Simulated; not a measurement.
## V_Se in ZnSe (F-43m), charge +2

How does the lattice of ZnSe (F-43m) respond to V_Se at charge +2, and which states lie at the filling edge? The model is a cell of 54 host atoms with 1 Se taken out.

Main program and level: unnamed code; plane-wave PAW DFT, r2SCAN; relaxation and single points of a defect supercell at fixed charge in a uniform background.

**1. The structure**

The cell holds 53 atoms: 27 Zn and 26 Se. Its edges and angles: a = 12.017 Å, b = 12.017 Å, c = 12.017 Å, α = 60.0°, β = 60.0°, γ = 60.0°. It derives from ZnSe (space group F-43m). Nearest the centre at fractional (0.417, 0.417, 0.417): Zn44 at 2.45 Å, Zn28 at 2.45 Å, Zn32 at 2.45 Å, Zn27 at 2.45 Å, Se33 at 4.01 Å, Se45 at 4.01 Å, Se29 at 4.01 Å, Se16 at 4.01 Å. The cell carries charge +2.

The host's dielectric constants go in as inputs: 7.48 for the electrons alone, 10.54 with the ions, computed on the host (DFPT, PBEsol, on the r2SCAN cell), and a cell off the functional's own equilibrium shifts the ionic part.

The cell's shortest repeat is 12.0 Å.

**2. Relaxation, r2SCAN**

Random displacements of about 0.05 Å break the site symmetry at the start, so that the relaxation can reach a distorted minimum if there is one. Forces are taken at one point at (¼, ¼, ¼). The cell holds 2 electrons fewer than the neutral one, with a uniform background that keeps it neutral on the whole.

qp2.relax/input.yaml

```yaml
crystal:
  lattice:
    - [0.0, 8.4973275, 8.4973275]
    - [8.4973275, 0.0, 8.4973275]
    - [8.4973275, 8.4973275, 0.0]
  atoms:
    - { symbol: Zn, position: [0.0, 0.0, 0.0] }
    - { symbol: Se, position: [0.08333333, 0.08333333, 0.08333333] }
    - { symbol: Zn, position: [0.0, 0.0, 0.33333333] }
    - { symbol: Se, position: [0.08333333, 0.08333333, 0.41666667] }
    - { symbol: Zn, position: [0.0, 0.0, 0.66666667] }
    - { symbol: Se, position: [0.08333333, 0.08333333, 0.75] }
    - { symbol: Zn, position: [0.0, 0.33333333, 0.0] }
    - { symbol: Se, position: [0.08333333, 0.41666667, 0.08333333] }
    - { symbol: Zn, position: [0.0, 0.33333333, 0.33333333] }
    - { symbol: Se, position: [0.08333333, 0.41666667, 0.41666667] }
    - { symbol: Zn, position: [0.0, 0.33333333, 0.66666667] }
    - { symbol: Se, position: [0.08333333, 0.41666667, 0.75] }
    - { symbol: Zn, position: [0.0, 0.66666667, 0.0] }
    - { symbol: Se, position: [0.08333333, 0.75, 0.08333333] }
    - { symbol: Zn, position: [0.0, 0.66666667, 0.33333333] }
    - { symbol: Se, position: [0.08333333, 0.75, 0.41666667] }
    - { symbol: Zn, position: [0.0, 0.66666667, 0.66666667] }
    - { symbol: Se, position: [0.08333333, 0.75, 0.75] }
    - { symbol: Zn, position: [0.33333333, 0.0, 0.0] }
    - { symbol: Se, position: [0.41666667, 0.08333333, 0.08333333] }
    - { symbol: Zn, position: [0.33333333, 0.0, 0.33333333] }
    - { symbol: Se, position: [0.41666667, 0.08333333, 0.41666667] }
    - { symbol: Zn, position: [0.33333333, 0.0, 0.66666667] }
    - { symbol: Se, position: [0.41666667, 0.08333333, 0.75] }
    - { symbol: Zn, position: [0.33333333, 0.33333333, 0.0] }
    - { symbol: Se, position: [0.41666667, 0.41666667, 0.08333333] }
    - { symbol: Zn, position: [0.33333333, 0.33333333, 0.33333333] }
    - { symbol: Zn, position: [0.33333333, 0.33333333, 0.66666667] }
    - { symbol: Se, position: [0.41666667, 0.41666667, 0.75] }
    - { symbol: Zn, position: [0.33333333, 0.66666667, 0.0] }
    - { symbol: Se, position: [0.41666667, 0.75, 0.08333333] }
    - { symbol: Zn, position: [0.33333333, 0.66666667, 0.33333333] }
    - { symbol: Se, position: [0.41666667, 0.75, 0.41666667] }
    - { symbol: Zn, position: [0.33333333, 0.66666667, 0.66666667] }
    - { symbol: Se, position: [0.41666667, 0.75, 0.75] }
    - { symbol: Zn, position: [0.66666667, 0.0, 0.0] }
    - { symbol: Se, position: [0.75, 0.08333333, 0.08333333] }
    - { symbol: Zn, position: [0.66666667, 0.0, 0.33333333] }
    - { symbol: Se, position: [0.75, 0.08333333, 0.41666667] }
    - { symbol: Zn, position: [0.66666667, 0.0, 0.66666667] }
    - { symbol: Se, position: [0.75, 0.08333333, 0.75] }
    - { symbol: Zn, position: [0.66666667, 0.33333333, 0.0] }
    - { symbol: Se, position: [0.75, 0.41666667, 0.08333333] }
    - { symbol: Zn, position: [0.66666667, 0.33333333, 0.33333333] }
    - { symbol: Se, position: [0.75, 0.41666667, 0.41666667] }
    - { symbol: Zn, position: [0.66666667, 0.33333333, 0.66666667] }
    - { symbol: Se, position: [0.75, 0.41666667, 0.75] }
    - { symbol: Zn, position: [0.66666667, 0.66666667, 0.0] }
    - { symbol: Se, position: [0.75, 0.75, 0.08333333] }
    - { symbol: Zn, position: [0.66666667, 0.66666667, 0.33333333] }
    - { symbol: Se, position: [0.75, 0.75, 0.41666667] }
    - { symbol: Zn, position: [0.66666667, 0.66666667, 0.66666667] }
    - { symbol: Se, position: [0.75, 0.75, 0.75] }
  host:
    repeats: [3, 3, 3]
    atoms:
      - { symbol: Zn, position: [0.0, 0.0, 0.0] }
      - { symbol: Se, position: [0.25, 0.25, 0.25] }
total_charge: 2
basis:
  ecutwfc: 500
  xc_grid: 2
hamiltonian:
  xc: r2scan
  pseudopotentials: { kind: paw, paw: { folder: soft_1 } }
kpoints:
  mp_grid: { grid: [1, 1, 1], shift: [0.25, 0.25, 0.25] }
scf:
  occupations: { method: fixed }
  max_iter: 100
output:
  forces: true
  charged_corrections:
    epsilon: 7.48
    static_epsilon: 10.54
    defect_position: [0.416667, 0.416667, 0.416667]
relax:
  f_tol: 0.02
  max_steps: 80
  random_displacement: { amplitude: 0.05, seed: 5559 }
checkpoint:
  write: "../qp2.relax.run"
  compress: false
  write_wavefunctions: true
  write_every: 100000
```

Command:

```
> dft run input.yaml --threads 6 --pin off --max-ram 37683MiB --backend cuda --events-out ev --progress --plain --runs-dir out
```

Numbers of over 12 decimals in the logs are rounded to 6 here.

What it wrote:

```text
[... repeated set-up lines and file paths are left out, and long positions are rounded to six places ...]
Engine: dft, x86_64-unknown-linux-gnu
Pseudopotentials: kind: paw
Pseudopotential: Zn, paw, valence charge 12, recommended cutoff 500 eV (meta_gga), soft_1/Zn.paw
Pseudopotential: Se, paw, valence charge 16, recommended cutoff 500 eV (meta_gga), soft_1/Se.paw
Functional definition: r2SCAN
  parameter k0 = 0.174
  parameter k1 = 0.065
  parameter a1 = 4.9479
  exchange = r2scan_x(k0 = k0, k1 = k1, a1 = a1)
  correlation = r2scan_c
device memory: the entry about to start is reckoned to put 6.6 GiB on a device that reports 78.0 GiB free
GPU FFT provider: cuFFT
GPU libraries: cuBLAS 13.8.2, cuFFT 12.4.0, cuSOLVER 12.3.4
Crystal: 53 atoms, lattice volume = 1227.092 Å³
Basis set: ecut = 500 eV, 30923 PW (Γ), exchange–correlation on 180×180×180 points (8 copies of the dense FFT grid, shifted against one another)
Bands: 443, of which v1, the nominal top of the filled ones, is band 369 counted from 1 (368 counted from 0)
Symmetry: 1 space group operations
k-points: 1
Non-local potential: Zn, projectors of the file, l = 0: 2, l = 1: 2, l = 2: 3, l = 3: 1
Non-local potential: Se, projectors of the file, l = 0: 2, l = 1: 2, l = 2: 3, l = 3: 1
PAW form: soft (Blöchl's): semilocal exchange-correlation on the pseudo side does not see the compensation charge
PAW frozen core: Zn, regenerated for the run's functional (the file was generated under x = pbe(κ = 0.804, μ = 0.219515), c = pbe(β = 0.066725))
PAW frozen core: Se, regenerated for the run's functional (the file was generated under x = pbe(κ = 0.804, μ = 0.219515), c = pbe(β = 0.066725))
PAW one-centre angular grid: Zn, 590 points (default); XC on 160 Gauss nodes
PAW one-centre angular grid: Se, 590 points (default); XC on 160 Gauss nodes
Initial density: superposition of atomic densities (chi_scale 0.1, normalization cell, long waves kept (reshape's long-wave potential 0.19 eV rms))
Initial wavefunctions: pseudopotential atomic-orbital guess
GPU buffer pool allocated for 729000 grid points (all kernels)
GPU transforms: local potential and band sums: pruned to the plane-wave sphere, on 90×90×90
Functional: x = r2scan, c = r2scan; τ floored in thin density (d = 2e-4 eV/Å³)
SCF iter   1: F=—  HF=-232287.634927 eV  |F-HF|=—  |Δ(HF+E_count)|=         —  Δρ=8.00e-2  dr2=4.31e1  dr2_τ=1.88e-1  ethr=3.10e-3  ⟨swp⟩=4.0  Hψ=1478  notcnv=0  defer=70
preconditioner: auto → Resta (q_TF=auto, 2.507 Å⁻¹)  ε∞=4.3  [insulator: Δε(μ)=0.673 eV  Ē_g=12.845 eV  n_scr=330 (ndim 8)  ℏωp=23.2 eV  f_vac=0.067  ε∞_Penn≈4.3]
SCF iter   2: F=—  HF=-232276.930709 eV  |F-HF|=—  |Δ(HF+E_count)|=    1.07e1  Δρ=1.80e-2  dr2=3.24e0  dr2_τ=8.33e-2  ethr=3.10e-3  ⟨swp⟩=2.0  Hψ=710  notcnv=0  defer=70
SCF iter   3: F=—  HF=-232276.048663 eV  |F-HF|=—  |Δ(HF+E_count)|=   8.82e-1  Δρ=1.36e-2  dr2=1.83e0  dr2_τ=1.11e-2  ethr=4.39e-4  ⟨swp⟩=3.0  Hψ=590  notcnv=0  defer=72
SCF iter   4: F=—  HF=-232276.096702 eV  |F-HF|=—  |Δ(HF+E_count)|=   4.80e-2  Δρ=5.38e-3  dr2=2.30e-1  dr2_τ=1.92e-3  ethr=2.48e-4  ⟨swp⟩=3.0  Hψ=709  notcnv=0  defer=72
SCF iter   5: F=—  HF=-232276.192617 eV  |F-HF|=—  |Δ(HF+E_count)|=   9.59e-2  Δρ=1.91e-3  dr2=3.61e-2  dr2_τ=2.71e-4  ethr=3.12e-5  ⟨swp⟩=3.0  Hψ=584  notcnv=0  defer=72
SCF iter   6: F=—  HF=-232276.185884 eV  |F-HF|=—  |Δ(HF+E_count)|=   6.73e-3  Δρ=1.01e-3  dr2=7.15e-3  dr2_τ=6.13e-5  ethr=4.90e-6  ⟨swp⟩=3.0  Hψ=590  notcnv=0  defer=72
SCF iter   7: F=—  HF=-232276.184918 eV  |F-HF|=—  |Δ(HF+E_count)|=   9.66e-4  Δρ=2.14e-4  dr2=5.28e-4  dr2_τ=9.49e-6  ethr=9.69e-7  ⟨swp⟩=2.0  Hψ=707  notcnv=0  defer=72
SCF iter   8: F=—  HF=-232276.185354 eV  |F-HF|=—  |Δ(HF+E_count)|=   4.36e-4  Δρ=1.03e-4  dr2=9.96e-5  dr2_τ=1.26e-6  ethr=7.16e-8  ⟨swp⟩=2.0  Hψ=614  notcnv=0  defer=72
SCF iter   9: F=-232276.185366 eV  HF=-232276.185369 eV  |F-HF|=2.98e-6  |Δ(HF+E_count)|=   1.56e-5  Δρ=2.81e-5  dr2=7.44e-6  dr2_τ=9.58e-8  ethr=1.36e-9  ⟨swp⟩=3.0  Hψ=1920  notcnv=0
SCF 1 converged in 9 iterations: F = -232276.185366 eV  dr2 = 7.44e-6
  greatest PAW one-centre occupation: 1.000 electrons in one spin orbital (limit 2), on the Se atom at site 15 (counted from 0), in its partial waves of l = 2
relax step   1: F+E_penalty+E_count = -232276.18536629 eV  Δ(F+E_penalty+E_count) = +0.000e0 eV  max|allowed force component| = 1.171e0 eV/Å  Δτ_max = 0.0000 Å  (9 SCF iters, dr2 threshold 1.00e-5 eV, accepted)
[... the SCF cycles and remarks between the steps are left out from here to the last step ...]
relax step   2: F+E_penalty+E_count = -232277.63787005 eV  Δ(F+E_penalty+E_count) = -1.453e0 eV  max|allowed force component| = 7.838e-1 eV/Å  Δτ_max = 0.1948 Å  (7 SCF iters, dr2 threshold 8.58e-5 eV, accepted)
relax step   3: F+E_penalty+E_count = -232278.40158985 eV  Δ(F+E_penalty+E_count) = -7.637e-1 eV  max|allowed force component| = 3.257e-1 eV/Å  Δτ_max = 0.1988 Å  (8 SCF iters, dr2 threshold 3.84e-5 eV, accepted)
relax step   4: F+E_penalty+E_count = -232278.64273387 eV  Δ(F+E_penalty+E_count) = -2.411e-1 eV  max|allowed force component| = 7.058e-2 eV/Å  Δτ_max = 0.1850 Å  (8 SCF iters, dr2 threshold 1.83e-5 eV, accepted)
SCF iter   1: F=—  HF=-232278.547412 eV  |F-HF|=—  |Δ(HF+E_count)|=         —  Δρ=2.44e-3  dr2=6.06e-2  dr2_τ=1.01e-1  ethr=7.87e-5  ⟨swp⟩=7.0  Hψ=999  notcnv=0  defer=72
SCF iter   2: F=—  HF=-232278.651183 eV  |F-HF|=—  |Δ(HF+E_count)|=   1.04e-1  Δρ=1.15e-3  dr2=6.42e-3  dr2_τ=2.05e-4  ethr=8.21e-6  ⟨swp⟩=3.0  Hψ=735  notcnv=0  defer=72
SCF iter   3: F=—  HF=-232278.653368 eV  |F-HF|=—  |Δ(HF+E_count)|=   2.19e-3  Δρ=4.04e-4  dr2=9.71e-4  dr2_τ=1.73e-5  ethr=8.70e-7  ⟨swp⟩=2.0  Hψ=588  notcnv=0  defer=72
SCF iter   4: F=—  HF=-232278.652425 eV  |F-HF|=—  |Δ(HF+E_count)|=   9.43e-4  Δρ=1.61e-4  dr2=3.01e-4  dr2_τ=2.02e-6  ethr=1.32e-7  ⟨swp⟩=2.0  Hψ=672  notcnv=0  defer=72
SCF iter   5: F=—  HF=-232278.652342 eV  |F-HF|=—  |Δ(HF+E_count)|=   8.35e-5  Δρ=5.16e-5  dr2=1.07e-4  dr2_τ=4.11e-7  ethr=4.08e-8  ⟨swp⟩=2.0  Hψ=586  notcnv=0  defer=70
SCF iter   6: F=—  HF=-232278.654229 eV  |F-HF|=—  |Δ(HF+E_count)|=   1.89e-3  Δρ=1.42e-5  dr2=9.95e-6  dr2_τ=5.81e-8  ethr=1.45e-8  ⟨swp⟩=2.0  Hψ=677  notcnv=0  defer=70
SCF iter   7: F=—  HF=-232278.654239 eV  |F-HF|=—  |Δ(HF+E_count)|=   9.60e-6  Δρ=1.13e-5  dr2=2.40e-6  dr2_τ=2.19e-8  ethr=1.35e-9  ⟨swp⟩=2.0  Hψ=723  notcnv=0  defer=70
SCF iter   8: F=—  HF=-232278.654242 eV  |F-HF|=—  |Δ(HF+E_count)|=   2.88e-6  Δρ=5.62e-6  dr2=6.66e-7  dr2_τ=4.85e-9  ethr=3.25e-10  ⟨swp⟩=2.0  Hψ=714  notcnv=0  defer=70
SCF iter   9: F=—  HF=-232278.654243 eV  |F-HF|=—  |Δ(HF+E_count)|=   1.07e-6  Δρ=4.42e-6  dr2=2.04e-7  dr2_τ=1.44e-9  ethr=9.02e-11  ⟨swp⟩=2.0  Hψ=586  notcnv=0  defer=70
SCF iter  10: F=-232278.654243 eV  HF=-232278.654243 eV  |F-HF|=8.56e-9  |Δ(HF+E_count)|=   5.86e-8  Δρ=1.67e-6  dr2=2.54e-8  dr2_τ=3.31e-10  ethr=1.36e-11  ⟨swp⟩=4.0  Hψ=1398  notcnv=0
SCF 5 converged in 10 iterations: F = -232278.654243 eV  dr2 = 2.54e-8
relax step   5: F+E_penalty+E_count = -232278.65424284 eV  Δ(F+E_penalty+E_count) = -1.151e-2 eV  max|allowed force component| = 1.966e-2 eV/Å  Δτ_max = 0.0459 Å  (10 SCF iters, accepted)
NSCF: frozen V_eff on 1 k-points
the band table was solved once a step of the walk had ended and its energy, with any forces and stress, was formed, with the checks that follow a solve (1993 applications of the Hamiltonian). They found nothing against the state; [...]
iter 1 solved again at ethr=3.75e-12 eV; its pass at ethr=3.10e-3 eV (dr2=2.77e-8 eV) is discarded
SCF iter   1: F=—  HF=-232278.654243 eV  |F-HF|=—  |Δ(HF+E_count)|=         —  Δρ=1.67e-6  dr2=2.54e-8  dr2_τ=3.32e-10  ethr=3.75e-12  ⟨swp⟩=2.0  Hψ=1470  notcnv=0
SCF iter   2: F=-232278.654243 eV  HF=-232278.654243 eV  |F-HF|=9.11e-9  |Δ(HF+E_count)|=   1.80e-9  Δρ=7.72e-7  dr2=7.34e-9  dr2_τ=1.16e-10  ethr=3.44e-12  ⟨swp⟩=4.0  Hψ=1098  notcnv=0
SCF 6 converged in 2 iterations: F = -232278.654243 eV  dr2 = 7.34e-9
NSCF: frozen V_eff on 1 k-points
the band table was solved once a step of the walk had ended and its energy, with any forces and stress, was formed, with the checks that follow a solve (1601 applications of the Hamiltonian). They found nothing against the state; [...]
SCF converged after 2 iterations
Free energy (F): -232278.654243 eV
Harris-Foulkes:  -232278.654243 eV  (|F-HF|=9.11e-9)
Internal energy: -232278.654243 eV  (E = F + TS)
E sigma→0 (E₀):  -232278.654243 eV
Fermi energy:    5.929749 eV
--- Per-component energies (eV) ---
  E_band       = -10722.620787
  E_kinetic    = 6821.694628
  E_local      = -132618.882656  (includes V_loc(G=0)·N_el)
  E_nonlocal   = 13107.855206
  E_hartree    = 61322.323092
  E_xc         = -3969.655811
  E_vxc        = -3884.612910  (∫ρ·V_xc dr)
  E_paw        = -107428.406162  (= ΣΔE_a)
  E_vpaw       = -16987.098165  (= ΣTr[D̂ρ^β])
  E_aug_tail   = 0.001906  (compensation charges beyond the density's cutoff)
  E_vtau       = 193.767242  (kinetic-family band-sum trace: ∫τ·v_τ [+ j·A + Jᵃ·Aᵃ] dr)
  E_ewald      = -69462.770030
  E_core_change = -50.814415  (= ΣΔE_core)
  E_smearing   = -0.000000  (= −TS)
  E_closure    = 0.000000  (closes the sum)
  E_deformation_potential = 23.984192  (in the stress; not in F)
  Σ components = -232278.654243   (vs F -232278.654243, Δ=0.00e0)
--- Forces (eV/Å), atoms counted from 1 ---
  atom   1  Zn     0.00796279     0.00482592     0.01150474
  atom   2  Se    -0.00241694     0.00142440    -0.00711404
  [... 9 atoms left out ...]
  atom  12  Se     0.00698149    -0.01208699    -0.00443702
  [... 13 atoms left out ...]
  atom  26  Se    -0.01211384    -0.00603050     0.00278809
  atom  27  Zn    -0.00264118     0.00105495    -0.00184701
  atom  28  Zn     0.00797992     0.00829671     0.00461196
  atom  29  Se    -0.01026249    -0.01057558     0.00069505
  [... 1 atom left out ...]
  atom  31  Se    -0.01479763    -0.01058046    -0.01122400
  atom  32  Zn     0.00149366    -0.00032417     0.00993423
  atom  33  Se    -0.00768889    -0.00549283    -0.00646662
  [... 10 atoms left out ...]
  atom  44  Zn     0.00766876     0.00763240     0.00775117
  atom  45  Se    -0.00413311    -0.01027453    -0.00411960
  [... 8 atoms left out ...]
  max |Σ_I F_I| component: 1.62e-4 eV/Å
--- Charged-cell corrections in eV (Makov–Payne, q = +2.000 e, ε = 10.540) ---
  F (periodic)     = -232278.654243  (uncorrected; the corrections below are reported, never added to it)
  E_corr1          = +0.737149  (monopole, q²α_M/2εL)
  F Makov-Payne    = -232277.917094  (F + E_corr1; no measured alignment; for a localised charge, not one spread in a band: unchecked)
  no potential alignment in this run, which stands beside a crystal: run the host's input off dft write-host-input, and read the two finished runs by dft place-levels (neither reads a slab, a wire or a sheet, whose cell leaves a vacuum)
--- Band table (eV) ---
  k-point 0: bands = ["-41.6807", "-41.6793", "-41.6788", "-41.6780", [... 435 left out ...] "14.0111", "14.0140", "14.1681", "14.1716"]
--- Relaxed structure (5 steps of the walk, 5 accepted, 0 SCFs on fresh bases) ---
  F+E_penalty+E_count = -232278.65424284 eV   max|allowed force component| = 1.966e-2 eV/Å
  atoms:
    - { symbol: Zn, position: [-0.000132, 0.000162, 0.000980] }
    - { symbol: Se, position: [0.082775, 0.083263, 0.083683] }
    [... 9 atoms left out ...]
    - { symbol: Se, position: [0.079687, 0.418389, 0.749263] }
    [... 13 atoms left out ...]
    - { symbol: Se, position: [0.418224, 0.418597, 0.080489] }
    - { symbol: Zn, position: [0.313016, 0.313460, 0.314256] }
    - { symbol: Zn, position: [0.313544, 0.313981, 0.726370] }
    - { symbol: Se, position: [0.418658, 0.419068, 0.749902] }
    [... 1 atom left out ...]
    - { symbol: Se, position: [0.418032, 0.748908, 0.080485] }
    - { symbol: Zn, position: [0.313584, 0.725783, 0.314457] }
    - { symbol: Se, position: [0.418635, 0.749266, 0.419592] }
    [... 10 atoms left out ...]
    - { symbol: Zn, position: [0.725512, 0.313777, 0.314382] }
    - { symbol: Se, position: [0.748845, 0.418942, 0.419578] }
    [... 8 atoms left out ...]
```

It took 14 s on 1 × NVIDIA H100 80GB HBM3 with 6 threads of AMD EPYC 7R13 (Zen 3), shared host; peak memory 2.2 GiB; 18 s of CPU time.

The steps of the relaxation:

```
step  energy less that of the first step (eV)  largest force component (eV/Å)
   1                                   0.0000                          1.1714
   2                                  -1.4525                          0.7838
   3                                  -2.2162                          0.3257
   4                                  -2.4574                          0.0706
   5                                  -2.4689                          0.0197
```

The atoms that moved most (Å, from the sites as typed, ahead of the random displacement, the mean shift of all atoms taken out):

```
atom      dx      dy      dz  length
Zn44  -0.331   0.338   0.338   0.582
Zn27  -0.335  -0.335  -0.337   0.582
Zn28   0.339   0.339  -0.328   0.581
Zn32   0.338  -0.329   0.339   0.581
Zn46  -0.010   0.057  -0.008   0.058
Zn17   0.054   0.015   0.017   0.058
Zn34   0.057  -0.010  -0.008   0.058
Zn48   0.015   0.015   0.053   0.057
```

The largest force component ends at 0.0197 eV/Å, within the tolerance of 0.02 eV/Å. The energy fell by 2.47 eV, counted from the randomly displaced start.

The atoms nearest to the centre after the run:

```
atom  distance (Å)
Zn44         3.030
Zn32         3.033
Zn27         3.035
Zn28         3.039
Se43         4.013
Se31         4.016
Se39         4.016
Se26         4.019
Se16         4.020
Se24         4.021
Se45         4.023
Se12         4.023
Se33         4.026
Se22         4.027
Se10         4.029
Se29         4.031
```

(Continued in part 2 of 2.)

[Logs are printed without paths, hosts, clocks, repeated set-up lines and the standing remarks that a program may print on its own settings, such as how far it seeks lower states.]

[Hosts, paths, dates, database ids (printed as entryN), source tags and the programs' standing remarks are cut or masked in the printed files.]

[A defect's name tells the site on which it was built; relaxed atoms can leave that site.]

[For some hosts the program warned that the k-mesh of the response run may be too coarse for force constants and the static dielectric constant; such warnings are not shown here.]
